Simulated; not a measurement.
# Ta_Zn (+2) in a 54-atom cell of ZnS (F-43m), part 2 of 2

One charge state (+2) of a substitutional impurity in ZnS (F-43m), run in a cell of 54 host atoms with 1 Zn taken out and 1 Ta put in.

Plane-wave PAW DFT, r2SCAN; relaxation and single points of a defect supercell at fixed charge in a uniform background.

So far: Set-up; Geometry, r2SCAN.

**3. Levels and charges at this geometry**

Level of this step: plane-wave PAW DFT, r2SCAN; single point of a charged defect supercell on the structure relaxed with r2SCAN; PAW set soft_1.

Defect states can disperse in a cell of this size, so the energy is taken again at a 2×2×2 shifted mesh, on the relaxed structure. This run also reports how far each state near the gap is spread, and the spin density at the nuclei.

The sampling is now a 2×2×2 shifted mesh.

The input, qp2_M1.point/input.yaml:

```yaml
crystal:
  checkpoint: "../qp2_M1.relax.run"
  host: checkpoint
total_charge: 2
basis:
  ecutwfc: 500
  xc_grid: 2
hamiltonian:
  xc: r2scan
  pseudopotentials: { kind: paw, paw: { folder: soft_1 } }
kpoints:
  mp_grid: { grid: [2, 2, 2], shift: [0.5, 0.5, 0.5] }
magnetization:
  spin_polarized: true
  initial_magnetization: 1
  spin_locking: { lock_magnetization: hard }
scf:
  occupations: { method: fermi_dirac, width: 0.01 }
  max_iter: 80
output:
  forces: true
  eigenvalues: true
  charged_corrections:
    epsilon: 6.09
    static_epsilon: 9.21
    defect_position: [0.666667, 0.333333, 0.666667]
  eigenstates: { localisation: true }
  populations: true
  efg: {}
checkpoint:
  read: "../qp2_M1.relax.run"
  write: "../qp2_M1.point.run"
  compress: false
  write_wavefunctions: false
  write_every: 100000
```

On the command line:

```bash
> dft run input.yaml --threads 8 --pin off --max-ram 15073MiB --backend cpu --events-out ev --progress --plain --runs-dir out
```

Numbers of over 12 decimals in the logs are rounded to 6 here.

Log:

```text
[...]
crystal.checkpoint: the structure is that of <dir>, a `relax` run, at its step 13: its result, under r2scan at a charge of 2 e; 54 atoms read, 0 with a starting moment; crystal.structure_sha256 for this input is
Ta: output.efg is read without spin–orbit coupling, which moves field gradients at and beside such atoms by some per cent and up to a factor of two; PAW files take it under magnetization.noncollinear and magnetization.spin_orbit
[...]
Crystal: 54 atoms, lattice volume = 1057.178 Å³
Basis set: ecut = 500 eV, 26813 PW (Γ), exchange–correlation on 180×180×180 points (8 copies of the dense FFT grid, shifted against one another)
Bands: 297, of which v1, the nominal top of the filled ones, is band 243 counted from 1 (242 counted from 0)
Symmetry: 1 space group operations
[...]
k-points: 4 of 8 (time reversal used)
[...]
Stability of the state it starts from, as read at its close in the collinear treatment: not read, because the mixer in use, unlike msr1, does not test its closes by its own steps (another_mixer); its run was given moments
Starting moments: Σ|m| = 1 μB on 54 of 54 sites; this step starts from the density that it was given
[...]
SCF iter  14: F=-120935.057110 eV  HF=-120935.057110 eV  |F-HF|=1.02e-10  |Δ(HF+E_count)|=   7.71e-9  Δρ=4.12e-7 (↑4.12e-7 ↓2.33e-7)  dr2=1.86e-9  dr2_τ=5.73e-11  dr2_m=2.51e-10  M=1.000 μB ∫|m|=1.187 μB  ethr=1.00e-12  ⟨swp⟩=3.0  Hψ=6126  notcnv=0
SCF 1 converged in 14 iterations: F = -120935.057110 eV  dr2 = 1.86e-9
[...]
this state was not tested for a lower state beside it, because the mixer in use, unlike msr1, does not test its closes by its own steps (another_mixer; see scf.mixing.algorithm and scf.lower_state_search)
SCF converged after 14 iterations
Magnetization: 1.0000 μB (243.0000 up, 242.0000 down)
Absolute magnetization: 1.1934 μB (∫|ρ↑−ρ↓|, with the PAW one-centre terms)
[...]
Per-site moments (μB) at R_I (Å): [(7.338530006462477e-6, 0.958054), (-0.000436228, 0.953173), (5.992445864696339e-6, 0.953986), [... 51 left out ...]
Free energy (F): -120935.057110 eV
[...]
Internal energy: -120935.057110 eV  (E = F + TS)
E sigma→0 (E₀):  -120935.057110 eV
Fermi energy:    7.125450 (↑ 7.125450, ↓ 6.675726) eV
[...]
--- Forces (eV/Å), atoms counted from 1 ---
  atom   1  Zn     0.02884012     0.01908336     0.02884414
  atom   2  S     -0.03275915     0.03150254    -0.03394715
  [... 8 atoms left out ...]
  atom  11  Zn     0.02488215     0.01426963     0.01055863
  [... 10 atoms left out ...]
  atom  22  S     -0.09507624    -0.08157296    -0.10125860
  [... 1 atom left out ...]
  atom  24  S      0.04758856     0.04303063    -0.05396002
  [... 3 atoms left out ...]
  atom  28  S      0.09700104     0.02471715     0.05378638
  atom  29  Zn     0.01962699     0.04022884     0.03561656
  [... 7 atoms left out ...]
  atom  37  Zn     0.00423464     0.02367334     0.02474958
  [... 2 atoms left out ...]
  atom  40  S      0.00139949     0.08136131     0.04274548
  [... 4 atoms left out ...]
  atom  45  Zn     0.03512907     0.03588123     0.02270918
  [... 1 atom left out ...]
  atom  47  Ta    -0.08260582    -0.08667836    -0.05255041
  [... 5 atoms left out ...]
  atom  53  Zn     0.01088546     0.01880506     0.00803337
  [... 1 atom left out ...]
  max |Σ_I F_I| component: 5.72e-4 eV/Å
--- PAW observables at the nuclei: V_zz in 10²¹ V/m², potentials from the cell's mean, atoms counted from 1 ---
  [... 20 lines on atoms farther from the defect left out ...]
  atom  11  Zn V_zz =    +4.956456   η = 0.0896   by run symmetry: allowed
            electrostatic potential = -3942.523811 V   contact ρ = 169878.351700 e/Å³   contact ρ_s (e/Å³): all electrons +0.226942, valence +0.225159
  [... 20 lines on atoms farther from the defect left out ...]
  atom  22  S  V_zz =    +1.051065   η = 0.7345   by run symmetry: allowed
[...]
atom  24  S  V_zz =    +1.150514   η = 0.6626   by run symmetry: allowed
[...]
atom  28  S  V_zz =    +1.276122   η = 0.3659   by run symmetry: allowed
[...]
atom  29  Zn V_zz =    +5.409733   η = 0.0800   by run symmetry: allowed
[...]
atom  37  Zn V_zz =    +5.176910   η = 0.1285   by run symmetry: allowed
[...]
atom  40  S  V_zz =    +1.249599   η = 0.3593   by run symmetry: allowed
[...]
atom  45  Zn V_zz =    +4.023087   η = 0.0724   by run symmetry: allowed
[...]
atom  47  Ta V_zz =   -16.621388   η = 0.2631   by run symmetry: allowed
[...]
atom  53  Zn V_zz =    +5.244774   η = 0.0995   by run symmetry: allowed
[...]
--- Charged-cell corrections in eV (Makov–Payne, q = +2.000 e, ε = 6.090 of the electrons, 9.210 with the ions) ---
[...]
E_corr1          = +1.340772  (monopole, q²α_M/2εL)
  F Makov-Payne    = n/a  (the rows are of the electrons' constant alone; dft place-levels tells what screens the charge)
[...]
--- Band table (eV; the first three rows and the last of 8) ---
[...]
[... further k-points left out ...]
--- Löwdin populations: 54 sites ---
  site symbol       q [e]    m [muB]
     0     Zn     10.6656    -0.0000
     1      S      7.1025    -0.0007
  [... 8 atoms left out ...]
    10     Zn     10.6734     0.0032
  [... 10 atoms left out ...]
    21      S      6.7336    -0.0042
  [... 1 atom left out ...]
    23      S      6.7418    -0.0036
  [... 3 atoms left out ...]
    27      S      6.7407    -0.0048
    28     Zn     10.6733     0.0034
  [... 7 atoms left out ...]
    36     Zn     10.6729     0.0034
  [... 2 atoms left out ...]
    39      S      6.7414    -0.0044
  [... 4 atoms left out ...]
    44     Zn     10.6752     0.0101
  [... 1 atom left out ...]
    46     Ta     12.1718     0.8549
  [... 5 atoms left out ...]
    52     Zn     10.6732     0.0019
  [... 1 atom left out ...]
  spilling = 0.010143 (of n_electrons = 485.000000)
```

It took 5 min on 8 threads of Intel Xeon Platinum 8259CL at 2.50GHz (Skylake/Cascade Lake), shared host; peak memory 13 GiB; 34 min of CPU time.

Reading the cycles: dr2 is the Hartree energy of the density residual (eV), the measure of convergence; HF is the Harris–Foulkes estimate of the energy, which meets the free energy F at convergence.

Under r2SCAN at a 2×2×2 shifted mesh the largest force component on this structure is 0.10 eV/Å, so it isn't at rest in these settings.

States next to the filling edge at the first k-point, on the run's own zero (eigenstates.tsv). The participation number counts the atoms that a state is spread over, of 54; bands count from 0.

```
spin  band  energy (eV)  occupation  participation  largest share on  share
down   236        5.099        1.00           33.4               S26   0.04
down   237        5.235        1.00           33.9               S14   0.06
down   238        5.256        1.00           37.8               S14   0.05
down   239        5.260        1.00           38.5               S14   0.05
down   240        5.684        1.00           32.9                S8   0.06
down   241        5.684        1.00           33.2               S18   0.06
down   242        7.663        0.00            3.3              Ta47   0.54
down   243        8.183        0.00            3.4              Ta47   0.53
down   244        8.570        0.00            5.2              Ta47   0.41
down   245        8.727        0.00            4.4              Ta47   0.45
down   246        8.777        0.00            4.5              Ta47   0.44
  up   237        5.233        1.00           33.7               S14   0.06
  up   238        5.251        1.00           38.2               S14   0.05
  up   239        5.253        1.00           37.7               S14   0.05
  up   240        5.679        1.00           33.0               S18   0.06
  up   241        5.682        1.00           32.8                S8   0.05
  up   242        6.858        1.00            3.3              Ta47   0.53
  up   243        7.295        0.00            3.3              Ta47   0.54
  up   244        8.389        0.00            4.7              Ta47   0.43
  up   245        8.541        0.00            4.4              Ta47   0.45
  up   246        8.610        0.00            4.3              Ta47   0.45
  up   247        8.961        0.00           51.2              Ta47   0.04
```

Under r2SCAN at the first k-point of a 2×2×2 shifted mesh, the highest filled state is spin up, spread over 3 of 54 atoms, and the lowest empty one, 0.44 eV above it, is spin up, spread over 3 of 54 atoms.

Valence electrons by atom (Löwdin), nearest atoms first, with the excess over far atoms of the same element, which can also hold differences between inequivalent host sites (the log counts sites from 0):

```
atom  distance from the centre (Å)  electrons  excess
Ta47                          0.04     12.172       -
 S22                          2.29      6.734  -0.376
 S40                          2.35      6.741  -0.368
 S28                          2.36      6.741  -0.369
 S24                          2.36      6.742  -0.368
Zn45                          3.89     10.675   0.009
Zn53                          3.89     10.673   0.007
Zn37                          3.89     10.673   0.006
```

The largest moments in the atoms' spheres: Ta47 0.46, Zn43 0.01, Zn45 0.01, Zn5 0.01, Zn35 0.01, S20 0.00 μB.

Isotropic hyperfine couplings from the contact spin densities (Fermi contact term with core polarisation, no dipolar part), the largest:

```
atom  isotope  distance from the centre (Å)  contact spin density (e/Å³)  A (MHz)
Ta47    181Ta                          0.04                        -1.03    -82.7
Zn43     67Zn                          3.92                        0.673     27.9
Zn45     67Zn                          3.89                        0.671     27.9
 Zn5     67Zn                          3.90                        0.632     26.2
Zn35     67Zn                          3.91                        0.628     26.1
Zn37     67Zn                          3.89                        0.241     10.0
Zn51     67Zn                          3.90                        0.235      9.8
Zn29     67Zn                          3.90                        0.231      9.6
Zn11     67Zn                          3.90                        0.227      9.4
Zn25     67Zn                          3.90                        0.152      6.3
```

From the caveats of place-levels on the r2SCAN run of this state at a 2×2×2 shifted mesh, each cut to its opening words:

- charge +2 (1 μB): it parts from the run that its charge is read beside by 2 carriers, of which the mean alone is read, by its potential at epsilon 6.09, taken for that of held [...]
- charge +2 (1 μB): its alignment with the host at atomic sites is doubtful: the mean over the far sites moves by -0.1231 eV from their farther parts to their nearer, more than [...]
- charge +2 (1 μB): flagged: stability check not made

**4. Results**

* charge: +2
* total moment: 1.00 μB, locked in the input
* energy gained in the first finished relaxation of this state as set up: 1.18 eV, from the randomly displaced start
* largest displacement from the ideal sites: 0.13 Å
* neighbours of Ta47: S 2.34, S 2.34, S 2.34, S 2.34, Zn 3.86, Zn 3.86, Zn 3.88, Zn 3.90, Zn 3.90, Zn 3.90, Zn 3.90, Zn 3.91, Zn 3.91 Å
* correction by place-levels, image charge and alignment (r2SCAN): 1.13 eV
* move of Ta47 off its site: 0.04 Å
* highest filled state at the first k-point: spin up, spread over 3 of 54 atoms
* lowest empty state at the first k-point: 0.44 eV above it, spin up, spread over 3 of 54 atoms
* largest contact hyperfine coupling: -83 MHz (181Ta, Ta47)

At charge +2 the cell relaxes by 1.18 eV from its start (a figure that depends in part on that start) in its first finished relaxation; after the last one (r2SCAN) atoms stand up to 0.13 Å from the ideal sites; at the first k-point the highest filled state is spread over 3 of 54 atoms and the lowest empty one lies 0.44 eV above it. place-levels (r2SCAN) holds charge +2 at 1 μB, and puts (+2/+1) at 0.86 eV above the valence top, with a gap of 2.70 eV. The energy fell by 1.175 eV from the randomly displaced start; against the sites as typed, Zn43 ends farthest off, by 0.13 Å, once the mean shift is taken out. Against a neutral run at the same places, place-levels reads the difference in charge as narrow (1.29 Å where it is widest against the cell, wide from 1.62 Å); the carrier so read can be that of either run. Keep in mind: r2SCAN makes the gap too small and tends to spread out bound carriers; spin–orbit coupling, which can matter with heavy atoms, is left out; force components of up to 0.10 eV/Å remain in a run at the final settings.

[Logs are printed without paths, hosts, clocks, repeated set-up lines and the standing remarks that a program may print on its own settings, such as how far it seeks lower states.]

[Hosts, paths, dates, database ids (printed as entryN), source tags and the programs' standing remarks are cut or masked in the printed files.]

[A defect's name tells the site on which it was built; relaxed atoms can leave that site.]

[For some hosts the program warned that the k-mesh of the response run may be too coarse for force constants and the static dielectric constant; such warnings are not shown here.]
